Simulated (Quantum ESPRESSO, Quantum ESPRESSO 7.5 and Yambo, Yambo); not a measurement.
**How the form of the self-energy moves the gap of PbSe (Clausthalite)**

How much does the gap of PbSe (Clausthalite) depend on the approximation to the self-energy?

Program: Quantum ESPRESSO 7.5 and Yambo 5.3.0. Level of theory: PBE and many-body steps on it, plane waves. Results are calculated unless marked as measured.

## Step 1: Set-up

It takes space group Fm-3m (No. 225, cubic). The conventional cell has a = 6.121 Å, b = 6.121 Å, c = 6.121 Å, α = 90.00°, β = 90.00°, γ = 90.00°. Nearest to Pb lie 6 Se at 3.06 Å. Nearest to Se lie 6 Pb at 3.06 Å. Farther neighbours and most contacts between anions are not listed.

The cell and positions come from the Crystallography Open Database and are kept as given unless a step says otherwise. Spin-orbit coupling is left out unless a step names it.

## Step 2: Empty states on the mesh, 4×4×4 mesh, 391 bands

This step: Quantum ESPRESSO 7.5; DFT, PBE, plane waves, norm-conserving pseudopotentials.

The sums over transitions need many empty states on a uniform mesh; this step solves for them.

File pw.in:

```
&control
  calculation = 'nscf'
  prefix = 'x'
  outdir = 'o'
  pseudo_dir = 'pseudo'
/
&system
  ibrav = 0
  nat = 2
  ntyp = 2
  ecutwfc = 104.0
  nbnd = 391
  force_symmorphic = .true.
/
&electrons
  conv_thr = 1e-9
  electron_maxstep = 80
  diago_full_acc = .true.
  diago_thr_init = 5e-6
/
ATOMIC_SPECIES
  Pb 207.2 Pb.upf
  Se 78.971 Se.upf
CELL_PARAMETERS angstrom
  -0.0000000000 3.0606500000 3.0606500000
  3.0606500000 -0.0000000000 3.0606500000
  3.0606500000 3.0606500000 -0.0000000000
ATOMIC_POSITIONS crystal
  Pb 0.0000000000 0.0000000000 0.0000000000
  Se 0.5000000000 0.5000000000 0.5000000000
K_POINTS automatic
  4 4 4 0 0 0
```

Started as:

```
$ OMP_NUM_THREADS=1 mpirun -n 8 pw.x -nk 4 -in pw.in > pw.out
```

Log:

```text
Program PWSCF v.7.5 starts

     This program is part of the open-source Quantum ESPRESSO suite
     for quantum simulation of materials; please cite
         "P. Giannozzi et al., J. Phys.:Condens. Matter 21 395502 (2009);
         "P. Giannozzi et al., J. Phys.:Condens. Matter 29 465901 (2017);
         "P. Giannozzi et al., J. Chem. Phys. 152 154105 (2020);
     in publications or presentations arising from this work. More details at

     Atomic positions and unit cell read from directory:
     o/x.save/

     Message from routine setup:
[...]
55.8741  57.5016  57.5016  57.9164  58.9181  58.9181  59.3471  60.6538
     [... 37 further rows ...]
   193.4768 194.1694 194.1694 194.9391 194.9391 195.3010 195.8824 196.5619
   197.1395 198.4344 198.4345 199.5114 199.5114 200.3680 200.3680

          k = 0.3536 0.0000 0.0000 (  6971 PWs)   bands (ev):

     [... further k-points ...]

     highest occupied, lowest unoccupied level (ev):    10.8961   11.1937

     XML data file, pseudopotentials, collected wavefunctions

=------------------------------------------------------------------------------=
   JOB DONE.
=------------------------------------------------------------------------------=
```

It took 56 s on 8 MPI ranks of Arm Neoverse V2, shared host; peak memory 1.4 GiB; 7.5 min of CPU time.

This step gave:

- gap: 0.2975 eV
- k of the valence top: 0, 0, -0.5
- k of the conduction bottom: 0, 0, -0.5
- least direct gap: 0.2975 eV
- k points computed: 8
- lowest point of the top converged band, above the valence top: 188.0831 eV

On this mesh the gap is 0.298 eV.

The density comes from a self-consistent run that is not shown.

## Step 3: Conversion and set-up

This step: Yambo 5.3.0; conversion and set-up on PBE, plane waves, norm-conserving pseudopotentials.

The states are converted to the many-body program's format and the q mesh is built.

Started as:

```
$ (cd o/x.save; p2y > p2y.log; mv SAVE ../..); yambo > setup.log
```

Log:

```text
 Yambo, version 5.3.0

 [02] CORE Variables Setup
 =========================

  [02.01] Unit cells
  ==================

  Cell kind             :  FCC
  Atoms in the cell     :  Pb  Se
  number of Pb atoms    :  1
  number of Se atoms    :  1

  List of atomic masses
  Mass of Pb    :  207.2000
  Mass of Se    :  78.97100

  List of atomic coordinates    : [cc]
  Pb1       :  0.000000  0.000000  0.000000  order 1
  Se1       :  5.783790  5.783790  5.783790  order 2

  Alat factors          :  5.783790  5.783790  5.783790 [a.u.]
  Direct lattice volume :  386.9614 [a.u.]
[...]
==========================================

 IBZ Q-points                                      :   8
 BZ  Q-points                                      :   64

 K/Q-points units:
 rlu = crystal or reduced units; cc = cartesian coordinates; iku = interal k-units

 Q [1]          [rlu]:  0.000000  0.000000  0.000000
 Q [2]          [rlu]: -0.51579E-17 -0.51579E-17  0.25000
 Q [3]          [rlu]:  0.10316E-16  0.10316E-16 -0.50000
[...]
Q [7]          [rlu]: -0.18607E-16 -0.50000     -0.50000
 Q [8]          [rlu]:  0.250000 -0.500000 -0.250000

  [03.01] X indexes
  =================

   [03.01.01] Sigma indexes
   ========================

 [06] Game Over & Game summary
```

## Step 4: G0W0, Godby-Needs plasmon pole

Now the one-shot GW correction: screening in the RPA, then the self-energy of the levels asked for.

This step: G0W0 on PBE, plane waves, norm-conserving pseudopotentials.

File gw2.in:

```
HF_and_locXC
gw0
dyson
ppa
em1d
rim_cut
RandQpts= 1000000
RandGvec= 1 RL
EXXRLvcs= 104 Ry
VXCRLvcs= 416 Ry
Chimod= "HARTREE"
% BndsRnXp
 1 | 173 |
%
NGsBlkXp= 15.5 Ry
% LongDrXp
 1 | 1 | 1 |
%
% GbndRnge
 1 | 173 |
%
DysSolver= "n"
ExtendOut
PPAPntXp= 27.21138 eV
% QPkrange
 3 | 3 | 22 | 25 |
 1 | 1 | 22 | 25 |
%
```

Started as:

```
$ OMP_NUM_THREADS=1 mpirun -n 8 yambo -F gw2.in -J gw2 -C gw2 > gw2.log
```

Log:

```text
 Yambo, version 5.3.0

 [02] CORE Variables Setup
 =========================

  [... cell, symmetries and grids as in the set-up ...]

  [02.05] Energies & Occupations
  ==============================

  [X] === General ===
  [X] Electronic Temperature                        :  0.000000  0.000000 [eV K]
  [X] Bosonic    Temperature                        :  0.000000  0.000000 [eV K]
  [X] Finite Temperature mode                       : no
  [X] El. density                                   :  0.80221E+24 [cm-3]
  [X] Fermi Level                                   :  10.89615 [eV]

  [X] === Gaps and Widths ===
  [X] Conduction Band Min                           :  0.297510 [eV]
  [X] Valence Band Max                              :  0.000000 [eV]
  [X] Filled Bands                                  :  23
  [X] Empty Bands                                   :    24   391
  [X] Direct Gap                                    :  0.297510 [eV]
  [X] Direct Gap localized at k                     :  3
  [X] Indirect Gap                                  :  0.297510 [eV]
  [X] Indirect Gap between kpts                     :  3  3
  [X] Last valence band width                       :  3.231584 [eV]
  [X] 1st conduction band width                     :  4.417137 [eV]

 [03] Transferred momenta grid and indexing
 ==========================================

 IBZ Q-points                                      :   8
 BZ  Q-points                                      :   64

 K/Q-points units:
 rlu = crystal or reduced units; cc = cartesian coordinates; iku = interal k-units

 Q [1]          [rlu]:  0.000000  0.000000  0.000000
 Q [2]          [rlu]: -0.51579E-17 -0.51579E-17  0.25000
 Q [3]          [rlu]:  0.10316E-16  0.10316E-16 -0.50000
 Q [4]          [rlu]:  0.93036E-17  0.25000      0.25000
 Q [5]          [rlu]:  0.22598E-16  0.25000      0.50000
 Q [6]          [rlu]:  0.10316E-16  0.25000     -0.25000
 Q [7]          [rlu]: -0.18607E-16 -0.50000     -0.50000
 Q [8]          [rlu]:  0.250000 -0.500000 -0.250000

 [04] Coloumb potential Random Integration (RIM)
 ===============================================

  [04.01] RIM initialization
  ==========================

  * Diagonal components only detected *

  8 x (sBL volume)        :  0.080128 [a.u.]
  sBZ random points       :  1000000
  Points outside the sBZ  :   7987327
  RL volume               :  0.641021 [a.u.]
  Integrated volume       :  0.642038 [a.u.]

  [04.02] RIM integrals
  =====================

  Gamma point sphere radius             :  0.078201 [a.u.]
  Points outside the sphere             :   799513
  [Int_sBZ(q=0) 1/q^2]*(Vol_sBZ)^(-1/3) =:  7.764325
                                 should be <:  7.795600

  Summary of Coulomb integrals for non-metallic bands |Q|[au] RIM/Bare

  Q [1] 0.100000E-4 0.995988 * Q [2] 0.235200 1.066323
  Q [4] 0.271586 1.065367 * Q [6] 0.384081 1.027419
  Q [5] 0.450374 1.020609 * Q [3] 0.470401 1.018019
  Q [7] 0.543172 1.014680 * Q [8] 0.607285 1.011727

 [05] Dipoles
 ============

  [05.01] Setup: observables and procedures
  =========================================

 [06] Dynamic Dielectric Matrix (PPA)
 ====================================

 [SLK-Inversion]  Pools        :  2
 [SLK-Inversion]  BLACS grid   :  2  2

 [WR./gw2//ndb.pp]---------------------------------------------------------------
  Brillouin Zone Q/K grids (IBZ/BZ)                :    8   64    8   64
  RL vectors                                       :   8099 [WF]
  Coulomb cutoff potential                         : none
  Electronic Temperature                           :  0.000000 [K]
  Bosonic    Temperature                           :  0.000000 [K]
  PPA    diel. fun.  energies                      : Perdew, Burke & Ernzerhof(X)+Perdew, Burke & Ernzerhof(C)
  wavefunctions                                    : Perdew, Burke & Ernzerhof(X)+Perdew, Burke & Ernzerhof(C)
  Global Gauge                                     : length
  X matrix size                                    :   459
  X band range                                     :    1  173
  X e/h energy range                               : -1.000000 -1.000000 [eV]
  X Time ordering                                  : R
  X Hxc Kernel                                     : HARTREE
  X Drude frequency                                :  0.000000  0.000000
  X poles                                          :  100.0000 [o/o]
  RL vectors in the sum                            :   8099
  [r,Vnl] included                                 : yes
  Field direction                                  :  0.577350E-5  0.577350E-5  0.577350E-5
  BZ energy Double Grid                            : no
  BZ energy DbGd points                            : 0
  BZ Q point size factor                           : -1.000000
  X Optical Averaged directions                    : none

 [07] Local Exchange-Correlation + Non-Local Fock
 ================================================

 [VXC] Plane waves :   55369
 [EXS] Plane waves :   6975

 QP @ state[ 1 ] K range:  1  1
 QP @ state[ 1 ] b range:  22  25
 QP @ state[ 2 ] K range:  3  3
 QP @ state[ 2 ] b range:  22  25

 [xc] Functional : Perdew, Burke & Ernzerhof(X)+Perdew, Burke & Ernzerhof(C)
 [xc] LIBXC used to calculate xc functional
  PP Number of Atomic Species                      :  2
  NLCC RL compoments                               :   55369
  PP Number of Atomic Species                      :  2
  NLCC RL compoments                               :   55369

 [xc] E_xc :  -41.15684 [Ha]
      E_xc :  -82.31367 [Ry]

  Local XC kind (lXC) : Perdew, Burke & Ernzerhof(X)+Perdew, Burke & Ernzerhof(C)
  Non-Local XC kind (nlXC) : Hartree-Fock

  Corrections @ K [1] :  [eV]
 <22|nlXC|22> = -15.88479  0.60946E-18 <22|lXC|22> = -13.40212 -0.18882E-15
 <23|nlXC|23> = -15.88490 -0.10745E-16 <23|lXC|23> = -13.40212 -0.25266E-20
 <24|nlXC|24> = -7.263896 -0.16604E-17 <24|lXC|24> = -12.07267  0.37764E-15
 <25|nlXC|25> = -7.264127  0.89394E-18 <25|lXC|25> = -12.07267 -0.70806E-16

  Corrections @ K [3] :  [eV]
 <22|nlXC|22> = -16.19089  0.68627E-17 <22|lXC|22> = -13.87785  0.59005E-16
 <23|nlXC|23> = -15.40188  0.11058E-17 <23|lXC|23> = -14.43830 -0.25338E-15
 <24|nlXC|24> = -7.331937 -0.61497E-17 <24|lXC|24> = -10.42884  0.47209E-16
 <25|nlXC|25> = -7.403920  0.66311E-17 <25|lXC|25> = -10.87734  0.47109E-16

 [08] Dyson equation: Newton solver
 ==================================

  [08.01] G0W0 (W PPA)
  ====================

  [  GW  ] Bands range     :    1  173
  [GW/PPA] G damping       :  0.100000 [eV]

  QP @ state[ 1 ] K range:  1  1
  QP @ state[ 1 ] b range:  22  25
  QP @ state[ 2 ] K range:  3  3
  QP @ state[ 2 ] b range:  22  25

   Sc/G bands                                       :    1  173
   Sc/G damping                                     :  0.100000 ev
   Sc bands terminator                              : no
   Sx RL components                                 :   6975

   QP @ state[ 1 ] K range                          :  1  1
   QP @ state[ 1 ] b range                          :  22  25
   QP @ state[ 2 ] K range                          :  3  3
   QP @ state[ 2 ] b range                          :  22  25
   GF energies kind                                 : Perdew, Burke & Ernzerhof(X)+Perdew, Burke & Ernzerhof(C)
   GF WF`s kind                                     : Perdew, Burke & Ernzerhof(X)+Perdew, Burke & Ernzerhof(C)
   Xs energies kind                                 : Perdew, Burke & Ernzerhof(X)+Perdew, Burke & Ernzerhof(C)
   Xs WF`s kind                                     : Perdew, Burke & Ernzerhof(X)+Perdew, Burke & Ernzerhof(C)

 [11] Game Over & Game summary
```

Numbers from this step:

| Quantity | Value |
| --- | --- |
| G0W0 gap on the points computed | 0.3804 eV |
| starting gap on the mesh | 0.2975 eV |
| k of the valence top | 0, 0, -0.5 |
| k of the conduction bottom | 0, 0, -0.5 |
| least direct G0W0 gap on the computed points | 0.3804 eV |
| Z at the valence top | 0.7942 |
| Z at the conduction bottom | 0.8088 |

The gap on the mesh goes from 0.30 eV to 0.38 eV, a correction of +0.08 eV.

(Part 1 of 2 ends here.)

[Paths, hosts, dates, memory and timing lines, banners, echoed tables and standing remarks are left out of the program output.]

[Logs are printed without paths, hosts, clocks, repeated set-up lines and the standing remarks that a program may print on its own settings, such as how far it seeks lower states.]

[Runs of the session that timed out or met a known fault of the program may be left out.]

[Hosts, paths, dates, database ids (printed as entryN), source tags and the programs' standing remarks are cut or masked in the printed files.]
